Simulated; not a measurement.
# Debye temperature of MgB₂ from its single-crystal elastic constants

Magnesium diboride is used in superconducting wire, where the heat capacity at low temperature governs how far a small heat pulse warms the conductor. The lattice part of that heat capacity is fixed by one number, the Debye temperature. We ask what value follows from the elastic constants of the crystal, and whether it agrees with the one drawn from calorimetry.

## From a hexagonal crystal to an isotropic solid

We write the strain in six orthonormal components: $(\varepsilon_{11}+\varepsilon_{22})/\sqrt2$, $\varepsilon_{33}$, $(\varepsilon_{11}-\varepsilon_{22})/\sqrt2$, $\sqrt2\,\varepsilon_{12}$, $\sqrt2\,\varepsilon_{13}$ and $\sqrt2\,\varepsilon_{23}$. In a hexagonal crystal the last four decouple, with stiffnesses $C_{11}-C_{12}$, $2C_{66}$, $2C_{44}$ and $2C_{44}$, where $C_{66}=(C_{11}-C_{12})/2$. The first two form the block

$$B=\begin{pmatrix}C_{11}+C_{12}&\sqrt2\,C_{13}\\ \sqrt2\,C_{13}&C_{33}\end{pmatrix},\qquad \det B=c^2=(C_{11}+C_{12})C_{33}-2C_{13}^2 .$$

Two quantities do not change when the crystal is rotated: the trace of the stiffness matrix, and its double product with the dilation vector $d=(\sqrt2,1,0,0,0,0)$. An isotropic solid has one dilation stiffness $3K$ and five shear stiffnesses $2G$, so these invariants are $3K+10G$ and $9K$.

**Voigt.** If all grains share the same strain, the stiffnesses are averaged over orientation. Equating invariants gives

$$9K_V=2(C_{11}+C_{12})+4C_{13}+C_{33},$$
$$3K_V+10G_V=2C_{11}+C_{33}+4C_{44}+2C_{66}.$$

With $M=C_{11}+C_{12}+2C_{33}-4C_{13}$, elimination of $K_V$ yields

$$G_V=\frac{M+3C_{11}-3C_{12}+12C_{44}+6C_{66}}{30}.$$

**Reuss.** If all grains share the same stress, the inverse matrix is averaged. Its invariants are $1/K$ and $1/(3K)+5/(2G)$. Inverting $B$ gives

$$\frac1{K_R}=\frac{M}{c^2},$$
$$\frac1{3K_R}+\frac5{2G_R}=\frac{C_{11}+C_{12}+C_{33}}{c^2}+\frac1{C_{11}-C_{12}}+\frac1{2C_{66}}+\frac1{C_{44}}.$$

We multiply the second line by 6 and subtract $2M/c^2$. The terms over $c^2$ combine to $18K_V$:

$$\frac{15}{G_R}=\frac{18K_V}{c^2}+\frac6{C_{11}-C_{12}}+\frac6{C_{44}}+\frac3{C_{66}}.$$

Uniform strain is a trial state for the minimum of the elastic energy and bounds the moduli from above; uniform stress does the same for the complementary energy and bounds them from below. Hill's arithmetic mean of the two is a convention, not a further result of elasticity.

## From moduli to the Debye temperature

The isotropic equation of motion is

$$\rho\ddot{\mathbf u}=(K+\tfrac13G)\nabla(\nabla\cdot\mathbf u)+G\nabla^2\mathbf u .$$

A plane wave with $\mathbf u$ along $\mathbf q$ gives $\rho v_l^2=K+\tfrac43G$; the two waves with $\mathbf u$ across $\mathbf q$ give $\rho v_t^2=G$.

In a volume $V$, one branch has $Vq^3/(6\pi^2)$ modes below wave number $q$. Setting $q=\omega/v$, differentiating and summing the branches, we get

$$D(\omega)=\frac{V\omega^2}{2\pi^2}\left(\frac1{v_l^3}+\frac2{v_t^3}\right)=\frac{3V\omega^2}{2\pi^2v_m^3},$$

which defines $v_m$. Debye's approximation keeps this form up to a cutoff that holds all $3N$ modes of $N$ atoms:

$$\int_0^{\omega_D}D\,d\omega=\frac{V\omega_D^3}{2\pi^2v_m^3}=3N .$$

With $V_a=V/N$ this means $\omega_D=v_mq_D$, $q_D=(6\pi^2/V_a)^{1/3}$ and $k_B\Theta_D=\hbar v_mq_D$.

The link to calorimetry follows from the thermal energy. Since $D=9N\omega^2/\omega_D^3$, at low temperature

$$U=9Nk_BT\left(\frac T{\Theta_D}\right)^3\int_0^\infty\frac{x^3dx}{e^x-1}=\frac{3\pi^4}{5}Nk_B\frac{T^4}{\Theta_D^3},$$

because the integral is $\pi^4/15$. The lattice heat capacity is therefore $\tfrac{12}{5}\pi^4Nk_B(T/\Theta_D)^3$.

## The numbers for MgB₂

The elastic constants and the volume are computed in the local density approximation (LDA), with the ions relaxed under strain. The starting structure came from the Crystallography Open Database.

| quantity | symbol | value | unit | origin |
| --- | --- | --- | --- | --- |
| elastic constant C₁₁, ions relaxed, 0 K | $C_{11}$ | 453.9 | GPa | computed [1] |
| elastic constant C₁₂, ions relaxed, 0 K | $C_{12}$ | 64.97 | GPa | computed [1] |
| elastic constant C₁₃, ions relaxed, 0 K | $C_{13}$ | 41.02 | GPa | computed [1] |
| elastic constant C₃₃, ions relaxed, 0 K | $C_{33}$ | 280.1 | GPa | computed [1] |
| elastic constant C₄₄, ions relaxed, 0 K | $C_{44}$ | 80.06 | GPa | computed [1] |
| mean atomic mass | $\bar M$ | 15.308 | u | tabulated atomic mass (natural abundance) |
| volume an atom | $V_a$ | 9.1908 | Å³ | computed [1] |

[1] Computed: unnamed code, DFT LDA, scalar-relativistic, plane waves, PAW.

Constants: $u$ = 1.6605×10⁻²⁷ kg; $\hbar$ = 1.0546×10⁻³⁴ J s; $k_B$ = 1.3806×10⁻²³ J/K; $h$ = 6.6261×10⁻³⁴ J s.

The runs behind the computed values (settings):

| task | program | k mesh | cutoff | occupations | volume an atom (Å³) | gap on the mesh (eV) |
| --- | --- | --- | --- | --- | --- | --- |
| elastic | unnamed code | 27×27×22 | 420 eV | methfessel-paxton 0.25 eV | 9.1910 | none |

The auxiliary quantities are

$$C_{66}=\frac{453.9-64.97}{2}=194.5\ \text{GPa},$$
$$M=453.9+64.97+2(280.1)-4(41.02)=915.0\ \text{GPa},$$
$$c^2=(453.9+64.97)(280.1)-2(41.02)^2=1.420\times10^5\ \text{GPa}^2.$$

The bulk moduli follow:

$$K_V=\frac{2(453.9+64.97)+4(41.02)+280.1}{9}=164.7\ \text{GPa},$$
$$K_R=\frac{1.420\times10^5}{915.0}=155.2\ \text{GPa}.$$

The shear moduli are

$$G_V=\frac{915.0+3(453.9)-3(64.97)+12(80.06)+6(194.5)}{30}=140.3\ \text{GPa},$$
$$G_R=15\left[\frac{18(164.7)}{1.420\times10^5}+\frac6{453.9-64.97}+\frac6{80.06}+\frac3{194.5}\right]^{-1}=118.4\ \text{GPa}.$$

The term with $C_{44}$ is the largest in the bracket: the easy shear of the layers over one another controls the Reuss value. Hill's means are

$$K=\frac{164.7+155.2}{2}\approx159.9\ \text{GPa},\qquad G=\frac{140.3+118.4}{2}\approx129.4\ \text{GPa}.$$

For the density, 1 Å³ is $10^{-30}$ m³:

$$\rho=\frac{\bar M}{V_a}=\frac{15.308\times1.6605\times10^{-27}\ \text{kg}}{9.1908\times10^{-30}\ \text{m}^3}=2766\ \text{kg/m}^3.$$

With 1 GPa = $10^9$ Pa, the velocities are

$$v_l=\sqrt{\frac{(159.9+\tfrac43\times129.4)\times10^9}{2766}}=10960\ \text{m/s},$$
$$v_t=\sqrt{\frac{129.4\times10^9}{2766}}=6840\ \text{m/s},$$
$$v_m=\left[\frac13\left(\frac1{10960^3}+\frac2{6840^3}\right)\right]^{-1/3}=7536\ \text{m/s}.$$

The mean lies close to $v_t$, since the slow waves supply most of the modes. Finally

$$\Theta_D=\frac{1.0546\times10^{-34}}{1.3806\times10^{-23}}\times7536\times\left(\frac{6\pi^2}{9.1908\times10^{-30}}\right)^{1/3}=1071\ \text{K}.$$

| step | symbol | value | unit |
| --- | --- | --- | --- |
| elastic constant C₆₆ of a hexagonal or trigonal crystal | $C_{66}$ | 194.5 | GPa |
| auxiliary sum | $M$ | 915.0 | GPa |
| auxiliary product | $c^2$ | 1.420×10⁵ | GPa² |
| Voigt bulk modulus | $K_V$ | 164.7 | GPa |
| Reuss bulk modulus | $K_R$ | 155.2 | GPa |
| Voigt shear modulus | $G_V$ | 140.3 | GPa |
| Reuss shear modulus | $G_R$ | 118.4 | GPa |
| Hill bulk modulus | $K$ | 159.9 | GPa |
| Hill shear modulus | $G$ | 129.4 | GPa |
| density | $\rho$ | 2766 | kg/m³ |
| longitudinal sound velocity of the polycrystal | $v_l$ | 10960 | m/s |
| transverse sound velocity | $v_t$ | 6840 | m/s |
| Debye mean velocity | $v_m$ | 7536 | m/s |
| Debye temperature from the elastic constants | $\Theta_D$ | 1071 | K |

| quantity | estimate | reference | unit | estimate less reference |
| --- | --- | --- | --- | --- |
| Debye temperature, against measurement (Debye temperature from low-temperature specific heat) | 1071 | 920 (a) | K | +151 (+16.4 %) |

(a) Measured: "On Electron Transport in ZrB12, ZrB2 and MgB2" (2004, arXiv:cond-mat/0406615); specific heat; quoted from earlier measurement; literature value derived from low-temperature specific heat; sample form not stated in the passage.

## What the difference means

The elastic estimate lies 151 K above the measured value, or 16.4 %. The reference is a literature value from low-temperature specific heat, quoted in a 2004 paper on electron transport (arXiv:cond-mat/0406615), which does not state the form of the sample in the passage concerned.

Inserting $\rho=\bar M/V_a$ into the formulas shows that $\Theta_D$ goes as the square root of a common factor in the moduli, and only as $V_a^{1/6}$ at fixed moduli. The small LDA cell therefore hardly matters by itself. To reach the measured value through stiffness alone, all moduli would have to fall by about a quarter.

Three causes act in the right direction:

- **Averaging (follows from the constants above).** The mode count needs the angular average of $v^{-3}$ in the single crystal, which favours soft directions more than Hill's mean does. Solving the wave equation of the single crystal in all directions with the constants above, and averaging $v^{-3}$, lowers $\Theta_D$ by roughly 2 to 3 %.
- **LDA (argued).** Its overbinding usually makes a metal of this kind too stiff by roughly 5 to 10 %, which is 3 to 5 % in $\Theta_D$.
- **Zero-point motion (argued).** The constants are static. The vibration of the light boron atoms expands and softens the crystal, probably by enough to take another percent or two off $\Theta_D$.

Even at their upper ends these leave part of the difference, and the reference deserves equal doubt. By the cubic law, its $\Theta_D$ implies a lattice heat capacity about 1.6 times that of the elastic estimate. At a few kelvin this term is small, in so stiff a solid, beside the normal-state electronic one, and superconductivity with two energy gaps complicates their separation. Published calorimetric values for MgB₂ scatter widely. A fit carried to too high a temperature would also include modes whose frequencies fall below the straight sound lines, and so give too low a $\Theta_D$. That this happened here is a conjecture.

The elastic constants thus give a Debye temperature of 1071 K, best read as an upper estimate that is probably high by several percent. It applies only where long sound waves alone are excited, roughly below a fiftieth of $\Theta_D$. It does not describe the boron stretching vibrations that couple strongly to the electrons, and should not stand in for their frequency in an estimate of the superconducting transition temperature.

## A neighbouring quantity

The same wave equation gives the longitudinal and transverse sound velocities of a dense, randomly oriented polycrystal. Measuring both by ultrasound, at wavelengths much longer than the grains, would test the computed constants and Hill's mean without any separation of heat capacities. If both velocities agreed with the calculation, the angular average of $v^{-3}$ would account for only a small part of the difference, and the rest would have to lie in the calorimetric value.

Wall times in the study that this comes from, which may hold more runs than are used here (LDA, MgB2, 3 atoms, k-mesh 27×27×22, cutoff 420 eV), all on 4 threads of Arm Neoverse V2, shared host:

| run | wall time |
| --- | --- |
| cell relaxation | 28 s |
| elastic constants | 2.8 min |
